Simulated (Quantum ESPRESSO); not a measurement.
# Band extrema and thermoelectric coefficients of RbCl, part 2 of 6

How do electrons and holes move in RbCl? Find the band edges, their curvature and the transport coefficients against doping.

Quantum ESPRESSO 7.5; DFT LDA, scalar-relativistic, plane waves, PseudoDojo stringent norm-conserving pseudopotentials.

So far, gap on the ground-state mesh (eV): step 2 (a first look on a coarse mesh) 4.52.

## 3. Relaxation

Gaps and masses hang on the geometry, which is therefore relaxed at this level first.

Contents of relax.in:

```
 &control
    calculation='vc-relax',
    prefix='x',
    outdir='./tmp',
    pseudo_dir='./pseudo',
    tprnfor=.true.,
    tstress=.true.,
    forc_conv_thr=2.0d-05,
    etot_conv_thr=1.0d-07,
    nstep=40,
 /
 &system
    ibrav=0,
    nat=2,
    ntyp=2,
    ecutwfc=56.0,
    occupations='fixed',
    nbnd=10,
 /
 &electrons
    conv_thr=1.0d-11,
    mixing_beta=0.7,
    electron_maxstep=100,
 /
 &ions
 /
 &cell
    press_conv_thr=0.1,
 /
ATOMIC_SPECIES
 Rb     85.4678  Rb.upf
 Cl     35.4500  Cl.upf
CELL_PARAMETERS angstrom
     3.935971000    0.000000000    0.000000000
     0.000000000    3.935971000    0.000000000
     0.000000000    0.000000000    3.935971000
ATOMIC_POSITIONS crystal
 Rb     0.000000000   0.000000000   0.000000000
 Cl     0.500000000   0.500000000   0.500000000
K_POINTS automatic
 6 6 6 0 0 0
```

Run with:

```console
> OMP_NUM_THREADS=1 mpirun -n 4 pw.x -nk 4 -in relax.in > relax.out
```

The log of the run:

```text
[banner, memory and clock lines left out]
Program PWSCF v.7.5

     Message from routine setup:
     using ibrav=0 with symmetry is DISCOURAGED, use correct ibrav instead

     G-vector sticks info

     bravais-lattice index     =            0
     lattice parameter (alat)  =       7.4379  a.u.
     unit-cell volume          =     411.4834 (a.u.)^3
     number of atoms/cell      =            2
     number of atomic types    =            2
     number of electrons       =        16.00
     number of Kohn-Sham states=           10
     kinetic-energy cutoff     =      56.0000  Ry
     charge density cutoff     =     224.0000  Ry
     scf convergence threshold =      1.0E-11
     mixing beta               =       0.7000
     number of iterations used =            8  plain     mixing
     energy convergence thresh.=      1.0E-07
     force convergence thresh. =      2.0E-05
     press convergence thresh. =      1.0E-01
     Exchange-correlation= SLA  PW   NOGX NOGC
                           (   1   4   0   0   0   0   0)
     nstep                     =           40

     celldm(1)=   7.437907  celldm(2)=   0.000000  celldm(3)=   0.000000
     celldm(4)=   0.000000  celldm(5)=   0.000000  celldm(6)=   0.000000

     crystal axes: (cart. coord. in units of alat)
               a(1) = (   1.000000   0.000000   0.000000 )
               a(2) = (   0.000000   1.000000   0.000000 )
               a(3) = (   0.000000   0.000000   1.000000 )

     reciprocal axes: (cart. coord. in units 2 pi/alat)
               b(1) = (  1.000000  0.000000  0.000000 )
               b(2) = (  0.000000  1.000000  0.000000 )
               b(3) = (  0.000000  0.000000  1.000000 )

     PseudoPot. # 1 for Rb read from file:
     ./pseudo/Rb.upf
     Pseudo is Norm-conserving + core correction, Zval =  9.0
     Using radial grid of 2226 points,  6 beta functions with:
                l(1) =   0
                l(2) =   0
                l(3) =   1
                l(4) =   1
                l(5) =   2
                l(6) =   2

     PseudoPot. # 2 for Cl read from file:
     ./pseudo/Cl.upf
     Pseudo is Norm-conserving + core correction, Zval =  7.0
     Using radial grid of 1016 points,  6 beta functions with:
                l(1) =   0
                l(2) =   0
                l(3) =   1
                l(4) =   1
                l(5) =   2
                l(6) =   2

     atomic species   valence    mass     pseudopotential
     Rb                9.00    85.46780     Rb( 1.00)
     Cl                7.00    35.45000     Cl( 1.00)

     48 Sym. Ops., with inversion, found

   Cartesian axes

     site n.     atom                  positions (alat units)
         1        Rb     tau(   1) = (   0.0000000   0.0000000   0.0000000  )
         2        Cl     tau(   2) = (   0.5000000   0.5000000   0.5000000  )

     number of k points=    20
                       cart. coord. in units 2pi/alat
        k(    1) = (   0.0000000   0.0000000   0.0000000), wk =   0.0092593
        k(    2) = (   0.0000000   0.0000000   0.1666667), wk =   0.0555556
        k(    3) = (   0.0000000   0.0000000   0.3333333), wk =   0.0555556
        k(    4) = (   0.0000000   0.0000000  -0.5000000), wk =   0.0277778
        k(    5) = (   0.0000000   0.1666667   0.1666667), wk =   0.1111111
        k(    6) = (   0.0000000   0.1666667   0.3333333), wk =   0.2222222
        k(    7) = (   0.0000000   0.1666667  -0.5000000), wk =   0.1111111
        k(    8) = (   0.0000000   0.3333333   0.3333333), wk =   0.1111111
        k(    9) = (   0.0000000   0.3333333  -0.5000000), wk =   0.1111111
        k(   10) = (   0.0000000  -0.5000000  -0.5000000), wk =   0.0277778
        k(   11) = (   0.1666667   0.1666667   0.1666667), wk =   0.0740741
        k(   12) = (   0.1666667   0.1666667   0.3333333), wk =   0.2222222
        k(   13) = (   0.1666667   0.1666667  -0.5000000), wk =   0.1111111
        k(   14) = (   0.1666667   0.3333333   0.3333333), wk =   0.2222222
        k(   15) = (   0.1666667   0.3333333  -0.5000000), wk =   0.2222222
        k(   16) = (   0.1666667  -0.5000000  -0.5000000), wk =   0.0555556
[...]
Dense  grid:    23127 G-vectors     FFT dimensions: (  36,  36,  36)

     Initial potential from superposition of free atoms

     starting charge      15.9799, renormalised to      16.0000
     Starting wfcs are    9 randomized atomic wfcs +    1 random wfcs

     per-process dynamical memory:    17.8 Mb

     Self-consistent Calculation

     iteration #  1     ecut=    56.00 Ry     beta= 0.70
     Davidson diagonalization with overlap
     ethr =  1.00E-02,  avg # of iterations =  5.0

     Threshold (ethr) on eigenvalues was too large:
     Diagonalizing with lowered threshold

     Davidson diagonalization with overlap
     ethr =  4.27E-04,  avg # of iterations =  2.0

     total energy              =     -87.27593370 Ry
     estimated scf accuracy    <       0.06625074 Ry

     iteration #  2     ecut=    56.00 Ry     beta= 0.70
     Davidson diagonalization with overlap
     ethr =  4.14E-04,  avg # of iterations =  2.0

     total energy              =     -87.29614212 Ry
     estimated scf accuracy    <       0.02433653 Ry

     iteration #  3     ecut=    56.00 Ry     beta= 0.70
     Davidson diagonalization with overlap
     ethr =  1.52E-04,  avg # of iterations =  2.0

     total energy              =     -87.30087529 Ry
     estimated scf accuracy    <       0.00024001 Ry

     iteration #  4     ecut=    56.00 Ry     beta= 0.70
     Davidson diagonalization with overlap
     ethr =  1.50E-06,  avg # of iterations =  6.3

     total energy              =     -87.30092563 Ry
     estimated scf accuracy    <       0.00001640 Ry

     iteration #  5     ecut=    56.00 Ry     beta= 0.70
     Davidson diagonalization with overlap
     ethr =  1.02E-07,  avg # of iterations =  2.0

     total energy              =     -87.30092813 Ry
     estimated scf accuracy    <       0.00000110 Ry

     iteration #  6     ecut=    56.00 Ry     beta= 0.70
     Davidson diagonalization with overlap
     ethr =  6.89E-09,  avg # of iterations =  2.9

     total energy              =     -87.30092858 Ry
     estimated scf accuracy    <       0.00000034 Ry

     iteration #  7     ecut=    56.00 Ry     beta= 0.70
     Davidson diagonalization with overlap
     ethr =  2.10E-09,  avg # of iterations =  2.0

     total energy              =     -87.30092865 Ry
     estimated scf accuracy    <          8.0E-11 Ry

     iteration #  8     ecut=    56.00 Ry     beta= 0.70
     Davidson diagonalization with overlap
     ethr =  4.97E-13,  avg # of iterations =  7.0

[...]
b(1) = (  1.039925  0.000000  0.000000 )
               b(2) = (  0.000000  1.039925  0.000000 )
               b(3) = (  0.000000  0.000000  1.039925 )

     PseudoPot. # 1 for Rb read from file:
     ./pseudo/Rb.upf
     Pseudo is Norm-conserving + core correction, Zval =  9.0
     Using radial grid of 2226 points,  6 beta functions with:
                l(1) =   0
                l(2) =   0
                l(3) =   1
                l(4) =   1
                l(5) =   2
                l(6) =   2

     PseudoPot. # 2 for Cl read from file:
     ./pseudo/Cl.upf
     Pseudo is Norm-conserving + core correction, Zval =  7.0
     Using radial grid of 1016 points,  6 beta functions with:
                l(1) =   0
                l(2) =   0
                l(3) =   1
                l(4) =   1
                l(5) =   2
                l(6) =   2

     atomic species   valence    mass     pseudopotential
     Rb                9.00    85.46780     Rb( 1.00)
     Cl                7.00    35.45000     Cl( 1.00)

     48 Sym. Ops., with inversion, found

   Cartesian axes

     site n.     atom                  positions (alat units)
         1        Rb     tau(   1) = (   0.0000000   0.0000000   0.0000000  )
         2        Cl     tau(   2) = (   0.4808041   0.4808041   0.4808041  )

     number of k points=    20
                       cart. coord. in units 2pi/alat
[...]
k(   13) = (   0.1733208   0.1733208  -0.5199623), wk =   0.1111111
        k(   14) = (   0.1733208   0.3466415   0.3466415), wk =   0.2222222
        k(   15) = (   0.1733208   0.3466415  -0.5199623), wk =   0.2222222
        k(   16) = (   0.1733208  -0.5199623  -0.5199623), wk =   0.0555556
        k(   17) = (   0.3466415   0.3466415   0.3466415), wk =   0.0740741
        k(   18) = (   0.3466415   0.3466415  -0.5199623), wk =   0.1111111
        k(   19) = (   0.3466415  -0.5199623  -0.5199623), wk =   0.0555556
        k(   20) = (  -0.5199623  -0.5199623  -0.5199623), wk =   0.0092593

     Dense  grid:    20719 G-vectors     FFT dimensions: (  36,  36,  36)

     Initial potential from superposition of free atoms

     starting charge      15.9799, renormalised to      16.0000
     Starting wfcs are    9 randomized atomic wfcs +    1 random wfcs

     per-process dynamical memory:    18.5 Mb

     Self-consistent Calculation

[...]
c_bands:  1 eigenvalues not converged
     c_bands:  1 eigenvalues not converged
     c_bands:  1 eigenvalues not converged
[...]
total energy              =     -87.30498938 Ry
[...]
iteration #  5     ecut=    56.00 Ry     beta= 0.70
     Davidson diagonalization with overlap
     ethr =  9.05E-08,  avg # of iterations =  2.0

     total energy              =     -87.30499151 Ry
     estimated scf accuracy    <       0.00000104 Ry

     iteration #  6     ecut=    56.00 Ry     beta= 0.70
     Davidson diagonalization with overlap
     ethr =  6.47E-09,  avg # of iterations =  3.1

     total energy              =     -87.30499193 Ry
     estimated scf accuracy    <       0.00000030 Ry

     iteration #  7     ecut=    56.00 Ry     beta= 0.70
     Davidson diagonalization with overlap
     ethr =  1.85E-09,  avg # of iterations =  2.0

     total energy              =     -87.30499200 Ry
     estimated scf accuracy    <          5.5E-10 Ry

     iteration #  8     ecut=    56.00 Ry     beta= 0.70
     Davidson diagonalization with overlap
     ethr =  3.43E-12,  avg # of iterations =  4.9

     total energy              =     -87.30499200 Ry
     estimated scf accuracy    <          2.8E-10 Ry

     iteration #  9     ecut=    56.00 Ry     beta= 0.70
     Davidson diagonalization with overlap
     ethr =  1.78E-12,  avg # of iterations =  2.0

     total energy              =     -87.30499200 Ry
     estimated scf accuracy    <          1.2E-11 Ry

     iteration # 10     ecut=    56.00 Ry     beta= 0.70
     Davidson diagonalization with overlap
     ethr =  1.00E-13,  avg # of iterations =  3.2

     total energy              =     -87.30499200 Ry
     estimated scf accuracy    <          2.1E-12 Ry

     iteration # 11     ecut=    56.00 Ry     beta= 0.70
     Davidson diagonalization with overlap
     ethr =  1.00E-13,  avg # of iterations =  1.8

     total energy              =     -87.30499200 Ry
     estimated scf accuracy    <          3.3E-13 Ry

     iteration # 12     ecut=    56.00 Ry     beta= 0.70
     Davidson diagonalization with overlap
     ethr =  1.00E-13,  avg # of iterations =  1.0

     End of self-consistent calculation

[...]
k = 0.0000 0.0000 0.3466 (  2605 PWs)   bands (ev):

[...]
k = 0.0000 0.0000-0.5200 (  2594 PWs)   bands (ev):

[...]
k = 0.0000 0.1733 0.1733 (  2594 PWs)   bands (ev):

[...]
k = 0.0000 0.1733 0.3466 (  2608 PWs)   bands (ev):

[...]
k = 0.0000 0.1733-0.5200 (  2578 PWs)   bands (ev):

[...]
k = 0.0000 0.3466 0.3466 (  2606 PWs)   bands (ev):

[...]
k = 0.0000 0.3466-0.5200 (  2590 PWs)   bands (ev):

[...]
k = 0.0000-0.5200-0.5200 (  2624 PWs)   bands (ev):

[...]
k = 0.1733 0.1733 0.1733 (  2593 PWs)   bands (ev):

[...]
k = 0.1733 0.1733 0.3466 (  2604 PWs)   bands (ev):

[...]
k = 0.1733 0.1733-0.5200 (  2596 PWs)   bands (ev):

   -20.7873  -9.0087  -5.1379  -4.8444  -4.7739   1.9536   2.7916   3.1577
    11.2801  11.3989

          k = 0.1733 0.3466 0.3466 (  2577 PWs)   bands (ev):

   -20.7745  -8.9142  -5.2031  -5.0587  -4.7698   2.3281   2.5404   2.9870
    10.7176  11.4364

          k = 0.1733 0.3466-0.5200 (  2586 PWs)   bands (ev):

   -20.7606  -8.8569  -5.2767  -5.1858  -4.7478   2.2288   2.4760   3.0358
    10.4520  11.2160

          k = 0.1733-0.5200-0.5200 (  2588 PWs)   bands (ev):

   -20.7472  -8.7743  -5.3561  -5.3561  -4.7205   2.3510   2.3510   2.9670
    10.1228  11.0815

          k = 0.3466 0.3466 0.3466 (  2566 PWs)   bands (ev):

   -20.7482  -8.8042  -5.1087  -5.1087  -5.0917   2.2817   2.2817   2.5275
    11.5373  12.4018

          k = 0.3466 0.3466-0.5200 (  2586 PWs)   bands (ev):

   -20.7349  -8.7466  -5.2570  -5.1221  -5.0597   2.1056   2.1512   2.4783
    11.6210  11.9956

          k = 0.3466-0.5200-0.5200 (  2548 PWs)   bands (ev):

   -20.7219  -8.6886  -5.2504  -5.2504  -5.0431   2.0308   2.0308   2.1998
    11.9579  12.6737

          k =-0.5200-0.5200-0.5200 (  2512 PWs)   bands (ev):

   -20.7092  -8.6444  -5.1951  -5.1951  -5.1951   1.8716   1.8716   1.8716
    13.3178  13.3178

     highest occupied, lowest unoccupied level (ev):     3.4396    8.5409

!    total energy              =     -87.30499200 Ry
     estimated scf accuracy    <          8.4E-14 Ry

     The total energy is the sum of the following terms:
     one-electron contribution =     -10.16513001 Ry
     hartree contribution      =      11.65082167 Ry
     xc contribution           =     -23.09305256 Ry
     ewald contribution        =     -65.69763110 Ry

     convergence has been achieved in  12 iterations

     Forces acting on atoms (cartesian axes, Ry/au):

     atom    1 type  1   force =     0.00000000    0.00000000    0.00000000
     atom    2 type  2   force =     0.00000000    0.00000000    0.00000000

     Total force =     0.000000     Total SCF correction =     0.000000

     Computing stress (Cartesian axis) and pressure

          total   stress  (Ry/bohr**3)                   (kbar)     P=       -0.19
  -0.00000131   0.00000000   0.00000000           -0.19        0.00        0.00
   0.00000000  -0.00000131   0.00000000            0.00       -0.19        0.00
   0.00000000   0.00000000  -0.00000131            0.00        0.00       -0.19

     XML data file, charge density, pseudopotentials, collected wavefunctions
```

Elapsed: 14 s, on 4 MPI ranks of Arm Neoverse V2, shared host; peak memory 0.08 GiB.

Step by step:

```
step  energy less that of the first step (eV)  largest force (eV/Å)  volume (Å³)
   1                                   0.0000                0.0000        60.98
   2                                  -0.0104                0.0000        60.24
   3                                  -0.0242                0.0000        59.16
   4                                  -0.0407                0.0000        57.55
   5                                  -0.0546                0.0000        55.20
   6                                  -0.0561                0.0000        54.09
   7                                  -0.0561                0.0000        54.22
   8                                  -0.0561                0.0000        54.22
   9                                  -0.0553                0.0000        54.22
```

```
conventional cell, symmetrised  before  after   change
                         a (Å)   3.936  3.785   -3.8 %
                         b (Å)   3.936  3.785   -3.8 %
                         c (Å)   3.936  3.785   -3.8 %
              volume (Å³/atom)   30.49  27.11  -11.1 %
```

Final coordinates:

```cif
data_structure
_symmetry_space_group_name_H-M 'P 1'
_symmetry_Int_Tables_number 1
_cell_length_a 3.7849
_cell_length_b 3.7849
_cell_length_c 3.7849
_cell_angle_alpha 90.000
_cell_angle_beta 90.000
_cell_angle_gamma 90.000
_cell_volume 54.22
loop_
_atom_site_label
_atom_site_type_symbol
_atom_site_fract_x
_atom_site_fract_y
_atom_site_fract_z
_atom_site_occupancy
Rb1 Rb 0.00000 0.00000 0.00000 1
Cl2 Cl 0.50000 0.50000 0.50000 1
```

This step gave:

```
free energy                  : -1187.8449 eV
energy per atom              : -593.9225 eV
volume per atom              : 27.11 Å³
pressure                     : -0.019 GPa
gap on the ground-state mesh : 5.101 eV
```

The cell shrank by 11.1 % in volume.

(Part 2 of 6 ends here.)

[Launcher and loader lines and one remark on files are left out of these logs.]

[Logs are printed without paths, hosts, clocks, repeated set-up lines and the standing remarks that a program may print on its own settings, such as how far it seeks lower states.]

[Hosts, paths, dates, database ids (printed as entryN), source tags and the programs' standing remarks are cut or masked in the printed files.]
